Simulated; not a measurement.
# Collinear magnetic orders of LaCo2P2, part 2 of 2

A self-consistent run ends on one state, which hangs on the start. Several orders of LaCo2P2 are therefore started and their energies compared.

Plane-wave spin-polarised DFT; first run at PBE; each input names its own settings.

So far, largest site moment (μB): step 2 (start 1: ferro ++) 0.492; step 4 (order 3, typed as antiferro q=(0,0,1/2) +−−+) 0.298; step 5 (run 4 (antiferro q=(0,0,1/2) +−+−)) 0.292.

In doubt: couplings from runs with rigid moments are approximate, which bears on exchange couplings and what follows from them.

### 6. Start 5: antiferro q=(1/2,1/2,1/2) +−−+

Level of this step: PBE; plane-wave spin-polarised DFT, collinear, default PAW files, self-consistent single point.

The cell is doubled to 10 atoms to hold this order.

This run holds the same structure in another cell (a 6.128 → 12.255 Å, b 6.128 → 11.014 Å, c 12.255 → 3.800 Å, α 143.9 → 90.0°, β 143.9 → 71.9°, γ 52.0 → 26.0°).

File input.yaml:

```yaml
crystal:
  lattice:
    - [-3.800378647, 3.800378647, 11.0141000654]
    - [0.0, 0.0, 11.0141000654]
    - [0.0, 3.800378647, 0.0]
  atoms:
    - { symbol: La, position: [0.0, 0.0, 0.0] }
    - { symbol: La, position: [0.5, 0.0, 0.0] }
    - { symbol: Co, position: [0.0, 0.25, 0.5], spin: 2.0 }
    - { symbol: Co, position: [0.5, 0.25, 0.5], spin: -2.0 }
    - { symbol: Co, position: [0.5, 0.75, 0.5], spin: -2.0 }
    - { symbol: Co, position: [0.0, 0.75, 0.5], spin: 2.0 }
    - { symbol: P, position: [0.0, 0.35034909, 0.0] }
    - { symbol: P, position: [0.5, 0.35034909, 0.0] }
    - { symbol: P, position: [0.0, 0.64965091, 0.0] }
    - { symbol: P, position: [0.5, 0.64965091, 0.0] }
magnetization:
  spin_polarized: true
kpoints:
  mp_grid: { grid: [7, 14, 14] }
hamiltonian:
  xc: pbe
scf:
  occupations: { method: fermi_dirac, width: 0.1 }
  lower_state_search: "off"
checkpoint:
  write: ground.run
  compress: false
  write_wavefunctions: false
  write_every: 100000
```

Run with:

```
dft run input.yaml --threads 4 --pin off --max-ram 8192MiB --backend cpu --events-out ev --progress --plain --runs-dir out
```

Numbers of over 12 decimals in the logs are rounded to 6 here.

Log:

```text
[...]
Crystal: 10 atoms, lattice volume = 159.075 Å³
Basis set: ecut = 420 eV, 3109 PW (Γ)
Bands: 71, of which v1, the nominal top of the filled ones, is band 55 counted from 1 (54 counted from 0)
Symmetry: 16 space group operations
[...]
k-points: 144 of 1372
[...]
Starting moments: Σ|m| = 8 μB on 4 of 10 sites
[...]
Free energy (F): -36037.645652 eV
[...]
Internal energy: -36037.304391 eV  (E = F + TS)
E sigma→0 (E₀):  -36037.475021 eV
Entropy (-TS):   -0.341261 eV (-34.126 meV/atom)
Fermi energy:    14.419924 eV
[...]
[key lines of the parts left out:]
SCF converged after 20 iterations
Magnetization: 0.0000 μB (55.0000 up, 55.0000 down)
```

Elapsed: 47 s, on 4 threads of Arm Neoverse V2, shared host; peak memory 2 GiB; 3.1 min of CPU time.

The run ends non-magnetic by the rule used here (no moment over 0.15 μB; the largest is 0.000), 6.84 meV an atom above the first run in free energy.

### 7. Start 6: antiferro q=(1/2,1/2,1/2) +−+−

The cell is doubled to 10 atoms to hold this order.

input.yaml, as its differences from that of step 6:

```diff
@@ -10,4 +10,4 @@
     - { symbol: Co, position: [0.5, 0.25, 0.5], spin: -2.0 }
-    - { symbol: Co, position: [0.5, 0.75, 0.5], spin: -2.0 }
-    - { symbol: Co, position: [0.0, 0.75, 0.5], spin: 2.0 }
+    - { symbol: Co, position: [0.5, 0.75, 0.5], spin: 2.0 }
+    - { symbol: Co, position: [0.0, 0.75, 0.5], spin: -2.0 }
     - { symbol: P, position: [0.0, 0.35034909, 0.0] }
```

Log:

```text
[...]
Crystal: 10 atoms, lattice volume = 159.075 Å³
Basis set: ecut = 420 eV, 3109 PW (Γ)
Bands: 71, of which v1, the nominal top of the filled ones, is band 55 counted from 1 (54 counted from 0)
Symmetry: 16 space group operations
[...]
k-points: 144 of 1372
[...]
Starting moments: Σ|m| = 8 μB on 4 of 10 sites
[...]
Free energy (F): -36037.710891 eV
[...]
Internal energy: -36037.478042 eV  (E = F + TS)
E sigma→0 (E₀):  -36037.594466 eV
Entropy (-TS):   -0.232849 eV (-23.285 meV/atom)
Fermi energy:    14.392446 eV
[...]
[key lines of the parts left out:]
SCF converged after 17 iterations
Magnetization: 0.0000 μB (55.0000 up, 55.0000 down)
```

Run time: 42 s. Hardware: 4 threads; peak memory 2 GiB; 2.7 min of CPU time.

The run ends antiferromagnetic, with moments up to 0.486 μB, 0.321 meV an atom above the first run in free energy.

### 8. The states side by side

Lowest of the starts tried; no proof of the ground state; «order kept» is no where a typed moment turned over or fell under 0.15 μB. Ranking, by row:

```csv
typed order,final state,order kept,energy over the lowest (meV an atom),energy (meV a magnetic atom),largest moment (μB),net moment (μB a cell),atoms
ferro ++,ferromagnetic,yes,0,0,0.492,1.023,5
"antiferro q=(1/2,1/2,1/2) +-+-",antiferromagnetic,yes,0.321,0.801,0.486,0,10
"antiferro q=(0,0,1/2) +--+",antiferromagnetic,yes,5.701,14.25,0.298,0,10
"antiferro q=(0,0,1/2) +-+-",antiferromagnetic,yes,5.774,14.44,0.292,0,10
"antiferro q=(1/2,1/2,1/2) +--+",non-magnetic,no,6.844,17.11,0,0,10
antiferro +-,non-magnetic,no,6.846,17.11,0,0,5
```

### 9. Do the couplings give these energies?

Couplings from a run on the lowest state (rigid moments), for some of the shells:

```csv
pair,distance (Å),mean J (meV),range within the shell (meV)
Co–Co,2.69,5.29,0
Co–Co,3.80,-0.196,0
Co–Co,5.37,1.43,0
Co–Co,5.51,-0.0472,0
Co–Co,6.01,-0.106,0
Co–Co,6.13,0.00708,0
Co–Co,6.69,0.00828,0.095
Co–Co,7.60,0.00791,0
```

With E = −Σ J e·e over ordered pairs, summed pair by pair out to 11.40 Å, the orders cost (meV a magnetic atom):

```csv
typed order,self-consistent,from the couplings
ferro ++,0.0,0.0
"antiferro q=(1/2,1/2,1/2) +-+-",0.8,0.3
"antiferro q=(0,0,1/2) +--+",14.3,18.6
"antiferro q=(0,0,1/2) +-+-",14.4,19.3
```

### 10. Outcome

| Property | Result |
| --- | --- |
| lowest state found | ferromagnetic (typed ferro ++) |
| largest site moment in that state | 0.492 μB |
| net moment a cell in that state | 1.02 μB |
| next state | antiferromagnetic, 0.801 meV a magnetic atom higher |

Of the runs that finished, the ferromagnetic state from the start «ferro ++» lies lowest, with moments up to 0.492 μB, 0.80 meV a magnetic atom below the next, an antiferromagnetic state. The two lowest states lie so close that the mesh, the functional or spin–orbit coupling could swap them. 2 of 6 starts lost or turned typed moments, so their energies belong to the state reached, not the one typed. The couplings rank the orders as the self-consistent runs do; the largest miss is 4.83 meV, on an order at 14.4 meV.

What this leaves open: Only free energies at a smearing of 0.1 eV are compared; with states at the Fermi level the differences shift at zero width. Only the starts of this study were tried, which is no proof of the ground state: further patterns and wavevectors are not in the ranking. Computed site moments are spin alone, inside a sphere; measured ones hold the orbital part as well. The cell is a computed entry of a database, at its computed volume; whether it is the phase that this substance takes at low temperature was not checked, so the results belong to this structure alone. The program's own search for lower states was off in the run that this rests on.

Computed beside measured:

```
        quantity  measured             PBE
moment (Co) (μB)      0.44  0.49 (+11.8 %)
```

Measured values from arxiv:2107.02560 (2021).

How well it matches: The moment is off by +11.8 %. No cell relaxation is part of this session.

[Logs and program files are shortened in this print: banners, set-up blocks, solver, clock and traceback lines can be left out without a mark of their own.]

[Logs are printed without paths, hosts, clocks, repeated set-up lines and the standing remarks that a program may print on its own settings, such as how far it seeks lower states.]

[Hosts, paths, dates, database ids (printed as entryN), source tags and the programs' standing remarks are cut or masked in the printed files.]

[Where a cell is said to come from a database of computed structures, the database is the Materials Project.]
